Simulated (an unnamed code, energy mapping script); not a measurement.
# CsMnS2: exchange couplings from total energies

Aim: the exchange couplings of CsMnS2 from the energies of a few collinear orders, and the ordering temperature that they give.

Calculated with the unnamed code; HSE06; plane waves, collinear spin, no spin–orbit coupling.

### 1. The structure

It takes space group I-4m2 (No. 119, tetragonal). Conventional cell: a = 3.957 Å, b = 3.957 Å, c = 14.567 Å, α = 90.00°, β = 90.00°, γ = 90.00°. Nearest to Cs lie 8 S at 3.61 Å and 4 Cs at 3.96 Å. Mn has 4 S at 2.40 Å nearest. S has 2 Mn at 2.40 Å and 4 Cs at 3.61 Å nearest. invented: RbMnSe2 (I-4m2) with S for Se, Cs for Rb. Farther neighbours and most contacts between anions are not listed.

As a file:

```cif
data_structure
_symmetry_space_group_name_H-M 'I-4m2'
_symmetry_Int_Tables_number 119
_cell_length_a 3.9570
_cell_length_b 3.9570
_cell_length_c 14.5671
_cell_angle_alpha 90.000
_cell_angle_beta 90.000
_cell_angle_gamma 90.000
_cell_volume 228.09
loop_
_atom_site_label
_atom_site_type_symbol
_atom_site_symmetry_multiplicity
_atom_site_Wyckoff_symbol
_atom_site_fract_x
_atom_site_fract_y
_atom_site_fract_z
_atom_site_occupancy
Cs1 Cs 2 a 0.00000 0.00000 0.00000 1
Mn1 Mn 2 d 0.50000 0.00000 0.25000 1
S1 S 4 e 0.50000 0.50000 0.15658 1
```

This cell was built for the study (invented: RbMnSe2 (I-4m2) with S for Se, Cs for Rb), not taken from an experiment; the compound need not form in this structure.

The cell was relaxed beforehand in the unnamed code under PBE with U = 3.2 eV on Mn d, ortho-atomic projectors, from parallel moments.

A hybrid functional removes part of the self-interaction of all shells with no element-specific parameter, at many times the cost.

### 2. Run 1 (parallel; cell A, 8 atoms)

Each cell gets its own parallel run on the same mesh, so that most of the mesh error cancels in the differences.

input.yaml

```yaml
crystal:
  lattice:
    - [3.95698377, 0.0, 0.0]
    - [-1.978491885, 1.978491885, 7.283544527]
    - [0.0, -7.91396754, 0.0]
  atoms:
    - { symbol: Cs, position: [0.0, 0.0, 0.5] }
    - { symbol: Cs, position: [0.0, 0.0, 0.0] }
    - { symbol: Mn, position: [0.75, 0.5, 0.625], spin: 4.5 }
    - { symbol: Mn, position: [0.75, 0.5, 0.125], spin: 4.5 }
    - { symbol: S, position: [0.656581318, 0.313162636, 0.828290659] }
    - { symbol: S, position: [0.656581318, 0.313162636, 0.328290659] }
    - { symbol: S, position: [0.343418682, 0.686837364, 0.671709341] }
    - { symbol: S, position: [0.343418682, 0.686837364, 0.171709341] }
magnetization:
  spin_polarized: true
kpoints:
  mp_grid: { grid: [5, 5, 3] }
hamiltonian:
  xc: hse06
scf:
  occupations: { method: fermi_dirac, width: 0.05 }
output:
  eigenvalues: true
```

Run with:

```console
$ dft run input.yaml --threads 4 --pin off --max-ram 8192MiB --backend cpu --events-out ev --progress --plain --runs-dir out
```

Numbers of over 12 decimals in the logs are rounded to 6 here.

Output:

```text
Engine: dft, aarch64-unknown-linux-gnu
Pseudopotentials: kind: paw
Pseudopotential: Cs, paw, valence charge 9, recommended cutoff 420 eV (normal), Cs.paw
Pseudopotential: Mn, paw, valence charge 15, recommended cutoff 420 eV (normal), Mn.paw
Pseudopotential: S, paw, valence charge 6, recommended cutoff 420 eV (normal), S.paw
Functional definition: HSE06
  parameter a = 0.25
  parameter omega = 0.11/bohr
  exchange = pbe_x - a*pbe_x_sr(omega) + a*exact_x_sr(omega)
  correlation = pbe_c
Crystal: 8 atoms, lattice volume = 228.087 Å³
Basis set: ecut = 420 eV, 4453 PW (Γ)
Bands: 49, of which v1, the nominal top of the filled ones, is band 36 counted from 1 (35 counted from 0)
Symmetry: 4 space group operations
Space group: I-4m2 (ITA 119), of the structure as read, at distance tolerance 6.1e-5 Å
Magnetic group: BNS 119.315 (UNI 975), of the structure as read, at distance tolerance 6.1e-5 Å
k-points: 24 of 75 (time reversal used)
Non-local potential: Cs, projectors of the file, l = 0: 3, l = 1: 2, l = 2: 2, l = 3: 2
Non-local potential: Mn, projectors of the file, l = 0: 3, l = 1: 2, l = 2: 3, l = 3: 1
Non-local potential: S, projectors of the file, l = 0: 2, l = 1: 2, l = 2: 2
PAW form: soft (Blöchl's): semilocal exchange-correlation on the pseudo side does not see the compensation charge
PAW frozen core: Cs, regenerated for the run's functional, and the local potential with it (the file was generated under x = pbe(κ = 0.804, μ = 0.219515), c = pbe(β = 0.066725))
PAW frozen core: Mn, regenerated for the run's functional, and the local potential with it (the file was generated under x = pbe(κ = 0.804, μ = 0.219515), c = pbe(β = 0.066725))
PAW frozen core: S, regenerated for the run's functional, and the local potential with it (the file was generated under x = pbe(κ = 0.804, μ = 0.219515), c = pbe(β = 0.066725))
PAW one-centre angular grid: Cs, 194 points (default); XC on 96 Gauss nodes
PAW one-centre angular grid: Mn, 590 points (default); XC on 64 Gauss nodes
PAW one-centre angular grid: S, 110 points (default); XC on 64 Gauss nodes
Initial density: superposition of atomic densities (chi_scale 0.1, normalization cell, long waves kept (reshape's long-wave potential 0.09 eV rms))
Starting moments: Σ|m| = 9 μB on 2 of 8 sites
Initial wavefunctions: pseudopotential atomic-orbital guess
Functional: x = pbe(κ = 0.804, μ = 0.219515), c = pbe(β = 0.066725), warm-up for x = pbe(κ = 0.804, μ = 0.219515) + 0.25 (exact − pbe) at short range (hse, ω = 0.207870 Å⁻¹), c = pbe(β = 0.066725); HSE06 as pw.x's `hse` composes it (authors' and Libxc's form: `xc: wpbeh`)
iter 1 solved again at ethr=8.22e-3 eV; its pass at ethr=1.00e-1 eV (dr2=5.92e0 eV) is discarded
SCF iter   1: F=—  HF=-22754.019281 eV  |F-HF|=—  |Δ(HF+E_count)|=         —  Δρ=2.06e-2 (↑1.64e-2 ↓2.06e-2)  dr2=5.98e0  dr2_m=3.84e-1  M=8.000 μB ∫|m|=8.712 μB  β_m=0.30  ethr=8.22e-3  ⟨swp⟩=5.1  Hψ=12586  notcnv=0
preconditioner: auto → Kerker (q_TF=auto, 2.251 Å⁻¹)  [metal: Δε(μ)=0.012 eV  Ē_g=8.395 eV  σ=0.050 eV  W_gap=0.06  n_scr=46 (ndim 8)  ℏωp=17.7 eV  f_vac=0.000  D(μ)=5.80/eV (n_scr^D=42)]
spin=Collinear: Kerker preconditioning applied to the charge; magnetization (m = ρ↑ − ρ↓) channel mixes plain (no charge-response kernel on spin).
SCF iter   2: F=—  HF=-22753.964303 eV  |F-HF|=—  |Δ(HF+E_count)|=   5.50e-2  Δρ=1.51e-2 (↑1.37e-2 ↓1.51e-2)  dr2=4.58e0  dr2_m=2.29e-1  M=8.000 μB ∫|m|=8.707 μB  β_m=0.30  ethr=8.22e-3  ⟨swp⟩=2.0  Hψ=4705  notcnv=0
iter 3 solved again at ethr=5.52e-4 eV; its pass at ethr=6.36e-3 eV (dr2=3.98e-1 eV) is discarded
SCF iter   3: F=—  HF=-22753.085912 eV  |F-HF|=—  |Δ(HF+E_count)|=   8.78e-1  Δρ=1.15e-2 (↑8.24e-3 ↓1.15e-2)  dr2=4.13e-1  dr2_m=1.47e-1  M=8.000 μB ∫|m|=8.580 μB  β_m=0.30  ethr=5.52e-4  ⟨swp⟩=4.4  Hψ=11366  notcnv=0  defer=56
SCF iter   4: F=—  HF=-22753.148827 eV  |F-HF|=—  |Δ(HF+E_count)|=   6.29e-2  Δρ=8.14e-3 (↑8.14e-3 ↓7.71e-3)  dr2=2.86e-1  dr2_m=9.32e-2  M=8.000 μB ∫|m|=8.584 μB  β_m=0.30  ethr=5.52e-4  ⟨swp⟩=3.0  Hψ=4768  notcnv=0  defer=37
SCF iter   5: F=—  HF=-22753.162337 eV  |F-HF|=—  |Δ(HF+E_count)|=   1.35e-2  Δρ=6.67e-3 (↑6.67e-3 ↓5.64e-3)  dr2=9.52e-2  dr2_m=6.32e-2  M=8.000 μB ∫|m|=8.573 μB  β_m=0.30  ethr=3.97e-4  ⟨swp⟩=5.3  Hψ=6137  notcnv=0  defer=50
SCF iter   6: F=—  HF=-22753.160512 eV  |F-HF|=—  |Δ(HF+E_count)|=   1.83e-3  Δρ=5.01e-3 (↑5.01e-3 ↓3.81e-3)  dr2=1.89e-2  dr2_m=3.71e-2  M=8.000 μB ∫|m|=8.564 μB  β_m=0.30  ethr=1.32e-4  ⟨swp⟩=6.1  Hψ=6156  notcnv=0  defer=67
SCF iter   7: F=—  HF=-22753.190209 eV  |F-HF|=—  |Δ(HF+E_count)|=   2.97e-2  Δρ=3.49e-3 (↑2.58e-3 ↓3.49e-3)  dr2=1.27e-2  dr2_m=1.74e-2  M=8.000 μB ∫|m|=8.555 μB  β_m=0.30  ethr=2.63e-5  ⟨swp⟩=5.2  Hψ=7580  notcnv=0  defer=24
SCF iter   8: F=—  HF=-22753.194342 eV  |F-HF|=—  |Δ(HF+E_count)|=   4.13e-3  Δρ=2.41e-3 (↑2.41e-3 ↓2.19e-3)  dr2=1.07e-3  dr2_m=1.08e-2  M=8.000 μB ∫|m|=8.565 μB  β_m=0.30  ethr=1.77e-5  ⟨swp⟩=4.3  Hψ=6207  notcnv=0  defer=13
[...]
spin-set hold released at iteration 8 (site moments contracting): the magnetisation degrees of freedom join the quasi-Newton model from the next iteration; the mixer history was flushed
[...]
SCF 1 converged in 19 iterations: F = -22753.205823 eV  dr2 = 1.31e-10
[...]
hybrid outer 1: dexx = +6.869e-1 eV, tail = 1.62e-3 eV
Exchange kernel: α = 0.2500, screened, ω = 0.2079 Å⁻¹, Wigner–Seitz truncation, v(0) = 1046.2718 eV·Å³, q-mesh 5×5×3, nearest image of the exchange supercell L = 19.78 Å, pair-density grid 27×50×54, without the augmentation charges, whose exchange is taken in its separable form by FFT convolution over the k-point mesh (the finest that the files' search goes to), smooth part of the exact exchange by density-matrix convolution
Frozen-core exchange: fock
SCF iter   1: F=—  HF=-22764.638106 eV  |F-HF|=—  |Δ(HF+E_count)|=         —  Δρ=1.69e-4 (↑1.69e-4 ↓9.11e-5)  dr2=3.01e-5  dr2_m=2.84e-5  M=8.000 μB ∫|m|=10.632 μB  β_m=0.30  ethr=9.19e-6  ⟨swp⟩=5.4  Hψ=5834  notcnv=0
preconditioner: auto → Kerker (q_TF=auto, 2.251 Å⁻¹)  [metal: Δε(μ)=0.028 eV  Ē_g=10.664 eV  σ=0.050 eV  W_gap=0.14  n_scr=46 (ndim 8)  ℏωp=17.7 eV  f_vac=0.001  D(μ)=2.22/eV (n_scr^D=6)]
spin=Collinear: Kerker preconditioning applied to the charge; magnetization (m = ρ↑ − ρ↓) channel mixes plain (no charge-response kernel on spin).
SCF iter   2: F=—  HF=-22764.638164 eV  |F-HF|=—  |Δ(HF+E_count)|=   5.78e-5  Δρ=1.37e-4 (↑1.37e-4 ↓8.87e-5)  dr2=2.71e-5  dr2_m=1.99e-5  M=8.000 μB ∫|m|=10.629 μB  β_m=0.65  ethr=3.60e-8  ⟨swp⟩=4.5  Hψ=6997  notcnv=0  defer=1
SCF iter   3: F=—  HF=-22764.638175 eV  |F-HF|=—  |Δ(HF+E_count)|=   1.13e-5  Δρ=6.47e-5 (↑6.47e-5 ↓4.06e-5)  dr2=1.29e-5  dr2_m=4.04e-6  M=8.000 μB ∫|m|=10.627 μB  β_m=0.82  ethr=3.54e-8  ⟨swp⟩=3.1  Hψ=4473  notcnv=0  defer=6
SCF iter   4: F=—  HF=-22764.638177 eV  |F-HF|=—  |Δ(HF+E_count)|=   1.71e-6  Δρ=2.92e-5 (↑2.92e-5 ↓2.47e-5)  dr2=2.16e-6  dr2_m=1.05e-6  M=8.000 μB ∫|m|=10.626 μB  β_m=0.87  ethr=1.72e-8  ⟨swp⟩=4.0  Hψ=4797  notcnv=0  defer=23
SCF iter   5: F=—  HF=-22764.638178 eV  |F-HF|=—  |Δ(HF+E_count)|=   6.34e-7  Δρ=1.08e-5 (↑1.08e-5 ↓8.23e-6)  dr2=5.05e-7  dr2_m=1.09e-7  M=8.000 μB ∫|m|=10.625 μB  β_m=0.94  ethr=2.85e-9  ⟨swp⟩=5.0  Hψ=6008  notcnv=0  defer=12
iter 6 solved again at ethr=4.15e-11 eV; its pass at ethr=6.23e-10 eV (dr2=2.99e-8 eV) is discarded
SCF iter   6: F=-22764.638178 eV  HF=-22764.638178 eV  |F-HF|=1.06e-8  |Δ(HF+E_count)|=   5.18e-8  Δρ=2.87e-6 (↑2.87e-6 ↓1.64e-6)  dr2=3.36e-8  dr2_m=6.72e-9  M=8.000 μB ∫|m|=10.625 μB  ethr=4.15e-11  ⟨swp⟩=5.0  Hψ=12430  notcnv=0  defer=12
SCF 3 converged in 6 iterations: F = -22764.638178 eV  dr2 = 3.36e-8
hybrid outer 2: dexx = +4.536e-5 eV, tail = 1.96e-6 eV, Δε = 1.20e-2 eV (about 1.06e-3 eV left of the loop's levels)
Exchange kernel: α = 0.2500, screened, ω = 0.2079 Å⁻¹, Wigner–Seitz truncation, v(0) = 1046.2718 eV·Å³, q-mesh 5×5×3, nearest image of the exchange supercell L = 19.78 Å, pair-density grid 27×50×54, without the augmentation charges, whose exchange is taken in its separable form by FFT convolution over the k-point mesh (the finest that the files' search goes to), smooth part of the exact exchange by density-matrix convolution
Frozen-core exchange: fock
SCF iter   1: F=—  HF=-22764.638167 eV  |F-HF|=—  |Δ(HF+E_count)|=         —  Δρ=4.99e-6 (↑4.99e-6 ↓2.63e-6)  dr2=6.41e-8  dr2_m=1.86e-8  M=8.000 μB ∫|m|=10.625 μB  β_m=0.30  ethr=1.11e-8  ⟨swp⟩=7.8  Hψ=5336  notcnv=0
preconditioner: auto → Kerker (q_TF=auto, 2.251 Å⁻¹)  [metal: Δε(μ)=0.028 eV  Ē_g=10.663 eV  σ=0.050 eV  W_gap=0.14  n_scr=46 (ndim 8)  ℏωp=17.7 eV  f_vac=0.001  D(μ)=2.21/eV (n_scr^D=6)]
spin=Collinear: Kerker preconditioning applied to the charge; magnetization (m = ρ↑ − ρ↓) channel mixes plain (no charge-response kernel on spin).
SCF iter   2: F=-22764.638167 eV  HF=-22764.638167 eV  |F-HF|=2.19e-8  |Δ(HF+E_count)|=   1.47e-7  Δρ=5.57e-6 (↑5.57e-6 ↓2.41e-6)  dr2=5.31e-8  dr2_m=2.39e-8  M=8.000 μB ∫|m|=10.625 μB  ethr=6.74e-11  ⟨swp⟩=5.2  Hψ=6467  notcnv=0  defer=14
SCF 4 converged in 2 iterations: F = -22764.638167 eV  dr2 = 5.31e-8
hybrid outer 3: dexx = +8.832e-8 eV, tail = 2.37e-7 eV, Δε = 6.85e-4 eV (about 7.12e-4 eV left of the loop's levels)
this state was not tested for a lower state beside it, because the functional holds exact exchange (a hybrid, or Hartree-Fock), whose exchange loop this test does not read (fock_operator); the stability check (scf.self_checks: high) cannot read this state: a pseudopotential is PAW: the check reads norm-conserving sets alone
hybrid SCF converged: 3 outer / 18 inner (+19 warm-up), last move |dexx| = 8.83e-8 eV, tail = 2.37e-7 eV
Magnetization: 8.0000 μB (40.0000 up, 32.0000 down)
Absolute magnetization: 10.6239 μB (∫|ρ↑−ρ↓|, with the PAW one-centre terms)
Spin contamination: 1.3297 ħ² per cell (⟨S²⟩ above its minimum at these occupations)
Per-site moments (μB) at R_I (Å): [(0.0063212, 1.489092), (0.0063212, 1.489092), (4.159302, 0.990542), (4.159302, 0.990542), (-0.225006, 0.990542), (-0.225006, 0.990542), (-0.238849, 0.990542), (-0.238849, 0.990542)]
Free energy (F): -22764.638167 eV
Frozen-core exchange: fock
Harris-Foulkes:  -22764.638167 eV  (|F-HF|=2.19e-8)
Internal energy: -22764.619016 eV  (E = F + TS)
E sigma→0 (E₀):  -22764.628591 eV
Entropy (-TS):   -0.019151 eV (-2.394 meV/atom)
Fermi energy:    5.037910 eV
--- Per-component energies (eV) ---
  E_band       = -976.445015
  E_kinetic    = 1303.581646
  E_local      = -7390.731185  (includes V_loc(G=0)·N_el)
  E_nonlocal   = 675.345832
  E_hartree    = 3067.315753
  E_xc         = -768.752451
  E_vxc        = -708.632382  (∫ρ·V_xc dr)
  E_exx        = -209.309349  (= α·E_x^exact, valence–valence)
  E_paw        = -15138.015366  (= ΣΔE_a)
  E_vpaw       = -572.009221  (= ΣTr[D̂ρ^β])
  E_aug_tail   = -0.000016  (compensation charges beyond the density's cutoff)
  E_ewald      = -4302.971758
  E_core_change = -1.082121  (= ΣΔE_core)
  E_smearing   = -0.019151  (= −TS)
  E_closure    = 0.000000  (closes the sum)
  Σ components = -22764.638167   (vs F -22764.638167, Δ=0.00e0)
--- Band table (eV; the first three rows and the last of 48) ---
  k-point 0 ↑: bands = [... 32 lower, 2.3218, 3.8759, 3.8909, 4.3929, 4.5857, 4.7911, 5.2327, 5.5828, ... 9 higher]
  k-point 1 ↑: bands = [... 32 lower, 2.6288, 3.3587, 4.0792, 4.4648, 4.5226, 4.7537, 4.9575, 5.3284, ... 9 higher]
  k-point 2 ↑: bands = [... 32 lower, 2.3691, 3.9165, 3.9317, 4.4066, 4.5748, 4.7911, 4.9616, 5.5828, ... 9 higher]
  k-point 23 ↓: bands = [... 32 lower, 8.2438, 8.4176, 8.6212, 8.8233, 9.1263, 9.1674, 9.3454, 9.5259, ... 9 higher]
```

The job ended after 9 min (4 threads of Arm Neoverse V1, shared host; peak memory 5.9 GiB).

The column dr2 measures how far the density is from self-consistency, as an energy; F and HF (Harris–Foulkes) agree once it is small.

Spin moment in the sphere by atom:

```
atom  spin moment in the sphere (μB)
 Cs1                            0.01
 Cs2                            0.01
 Mn3                            4.16
 Mn4                            4.16
  S5                           -0.23
  S6                           -0.23
  S7                           -0.24
  S8                           -0.24
```

The run ends ferromagnetic.

### 3. Run 2 (compensated +−; cell A, 8 atoms)

This order reverses 2 of the 4 neighbours at 3.96 Å and 4 of the 4 neighbours at 5.60 Å, counted for an average magnetic atom.

input.yaml, as its differences from that of step 2:

```diff
@@ -9,3 +9,3 @@
     - { symbol: Mn, position: [0.75, 0.5, 0.625], spin: 4.5 }
-    - { symbol: Mn, position: [0.75, 0.5, 0.125], spin: 4.5 }
+    - { symbol: Mn, position: [0.75, 0.5, 0.125], spin: -4.5 }
     - { symbol: S, position: [0.656581318, 0.313162636, 0.828290659] }
```

Output:

```text
[...]
Crystal: 8 atoms, lattice volume = 228.087 Å³
Basis set: ecut = 420 eV, 4453 PW (Γ)
Bands: 49, of which v1, the nominal top of the filled ones, is band 36 counted from 1 (35 counted from 0)
Symmetry: 2 space group operations
[...]
k-points: 24 of 75 (time reversal used)
[...]
Starting moments: Σ|m| = 9 μB on 2 of 8 sites
Starting magnetic order: antiferromagnet; a translation exchanges its spin sublattices: spin-degenerate at every k-point
[...]
the translation (0, 0, 0.5) carries every atom to within crystal.symmetry.tolerance of an atom of its element with the starting moment reversed, but both spin channels are solved: under a hybrid functional one channel is solved only on norm-conserving pseudopotentials (hamiltonian.pseudopotentials.kind)
[...]
SCF iter  18: F=—  HF=-22753.130651 eV  |F-HF|=—  |Δ(HF+E_count)|=   5.53e-8  Δρ=3.85e-6 (↑2.43e-6 ↓3.85e-6)  dr2=1.57e-7  dr2_m=2.20e-9  M=0.000 μB ∫|m|=8.268 μB  β_m=0.90  ethr=2.47e-10  ⟨swp⟩=4.0  Hψ=10331  notcnv=0
eigensolver tolerance schedule: the retry pair's looser diagonalisation over-reported the residual by 0.13 of it (diagonalisation noise at 0.15 of the residual, at the tolerance the schedule requests for it); recorded, not acted on — ethr = c·dr2/N_el stays at c = 1.0e-1
SCF iter  19: F=—  HF=-22753.130651 eV  |F-HF|=—  |Δ(HF+E_count)|=   9.43e-9  Δρ=8.58e-7 (↑7.60e-7 ↓8.58e-7)  dr2=1.21e-8  dr2_m=5.06e-10  M=0.000 μB ∫|m|=8.268 μB  β_m=0.92  ethr=2.18e-10  ⟨swp⟩=2.1  Hψ=4115  notcnv=0
[...]
SCF iter  22: F=-22753.130651 eV  HF=-22753.130651 eV  |F-HF|=1.13e-10  |Δ(HF+E_count)|=  1.09e-11  Δρ=1.55e-7 (↑1.55e-7 ↓8.12e-8)  dr2=1.65e-10  dr2_m=1.08e-11  M=-0.000 μB ∫|m|=8.268 μB  ethr=2.11e-12  ⟨swp⟩=3.7  Hψ=4465  notcnv=0
SCF 1 converged in 22 iterations: F = -22753.130651 eV  dr2 = 1.65e-10
[...]
Frozen-core exchange: fock
[...]
SCF 2 stopped early in 6 iterations: F = -22764.314462 eV  dr2 = 1.32e-4
[...]
hybrid outer 1: dexx = +4.326e-1 eV, tail = 1.33e-3 eV
[...]
Frozen-core exchange: fock
[...]
SCF 3 converged in 25 iterations: F = -22764.328159 eV  dr2 = 3.64e-8
[...]
Frozen-core exchange: fock
[...]
SCF 4 converged in 10 iterations: F = -22764.336251 eV  dr2 = 6.79e-9
[...]
Frozen-core exchange: fock
[...]
SCF 5 converged in 9 iterations: F = -22764.340931 eV  dr2 = 1.45e-8
hybrid outer 4: dexx = +2.250e-3 eV, tail = 8.34e-2 eV, first dr2_mag = 5.36e-4 eV (risen), Δε = 3.28e-2 eV (about 3.75e-1 eV left of the loop's levels)
[...]
Frozen-core exchange: fock
[...]
SCF 6 converged in 10 iterations: F = -22764.345301 eV  dr2 = 1.72e-8
[...]
Frozen-core exchange: fock
[...]
SCF 7 converged in 10 iterations: F = -22764.349062 eV  dr2 = 9.71e-9
[...]
Frozen-core exchange: fock
[...]
SCF 8 converged in 10 iterations: F = -22764.356942 eV  dr2 = 5.04e-8
[...]
Frozen-core exchange: fock
[...]
SCF 9 stopped early in 15 iterations: F = -22764.374283 eV  dr2 = 3.17e-3
[...]
Frozen-core exchange: fock
[...]
SCF 10 stopped early in 24 iterations: F = -22764.396326 eV  dr2 = 7.07e-7
[...]
Frozen-core exchange: fock
[...]
SCF 11 converged in 11 iterations: F = -22764.396394 eV  dr2 = 4.67e-9
hybrid outer 10: dexx = +5.256e-5 eV, tail = 1.05e-6 eV, magnetization grown 1.0036 times (not accepted), Δε = 3.00e-3 eV (about 1.15e-3 eV left of the loop's levels)
[...]
Frozen-core exchange: fock
[...]
SCF 12 converged in 2 iterations: F = -22764.396395 eV  dr2 = 3.97e-9
[...]
at 14 of the mixer's solves, all of them in the SCFs whose states led to this one, it left a direction of its history that read negative out of its fit and stepped the other way along it
[...]
Magnetization: -0.3889 μB (35.8055 up, 36.1945 down)
Absolute magnetization: 10.4647 μB (∫|ρ↑−ρ↓|, with the PAW one-centre terms)
[...]
Per-site moments (μB) at R_I (Å): [(-0.00512991, 1.489092), (0.00413124, 1.489092), (4.120841, 0.990542), (-4.093307, 0.990542), (-0.137106, 0.990542), (0.122800, 0.990542), (-0.397356, 0.990542), (0.131408, 0.990542)]
Free energy (F): -22764.396395 eV
Frozen-core exchange: fock
[...]
Internal energy: -22764.389647 eV  (E = F + TS)
E sigma→0 (E₀):  -22764.393021 eV
Entropy (-TS):   -0.006747 eV (-0.843 meV/atom)
Fermi energy:    4.968767 eV
[...]
--- Band table (eV; the first three rows and the last of 48) ---
  k-point 0 ↑: bands = [... 32 lower, 3.9736, 4.5438, 4.7754, 5.2959, 5.6756, 8.6767, 9.0787, 9.2435, ... 9 higher]
  k-point 1 ↑: bands = [... 32 lower, 3.7788, 4.5736, 4.7238, 5.3070, 5.3163, 8.8154, 9.2738, 9.3269, ... 9 higher]
  k-point 2 ↑: bands = [... 32 lower, 3.9892, 4.3936, 4.7532, 5.2886, 5.6529, 8.6031, 8.8938, 9.3283, ... 9 higher]
  k-point 23 ↓: bands = [... 32 lower, 3.4834, 3.5750, 4.0954, 4.2680, 4.6523, 8.5713, 8.6017, 9.1722, ... 9 higher]
```

The job ended after 28 min (4 threads; peak memory 5.9 GiB; 1.8 h of CPU time).

Spin moment in the sphere by atom:

```csv
atom,spin moment in the sphere (μB)
Cs1,-0.01
Cs2,0.00
Mn3,4.12
Mn4,-4.09
S5,-0.14
S6,0.12
S7,-0.40
S8,0.13
```

The run ends ferrimagnetic, 117.78 meV a magnetic atom above the parallel order of its cell (energies taken at zero occupation width, not the printed F).

(Part 1 of 2 ends here.)

[Logs and program files are shortened in this print: banners, set-up blocks, solver, clock and traceback lines can be left out without a mark of their own.]

[Logs are printed without paths, hosts, clocks, repeated set-up lines and the standing remarks that a program may print on its own settings, such as how far it seeks lower states.]

[Hosts, paths, dates, database ids (printed as entryN), source tags and the programs' standing remarks are cut or masked in the printed files.]

[Where a cell is said to come from a database of computed structures, the database is the Materials Project.]
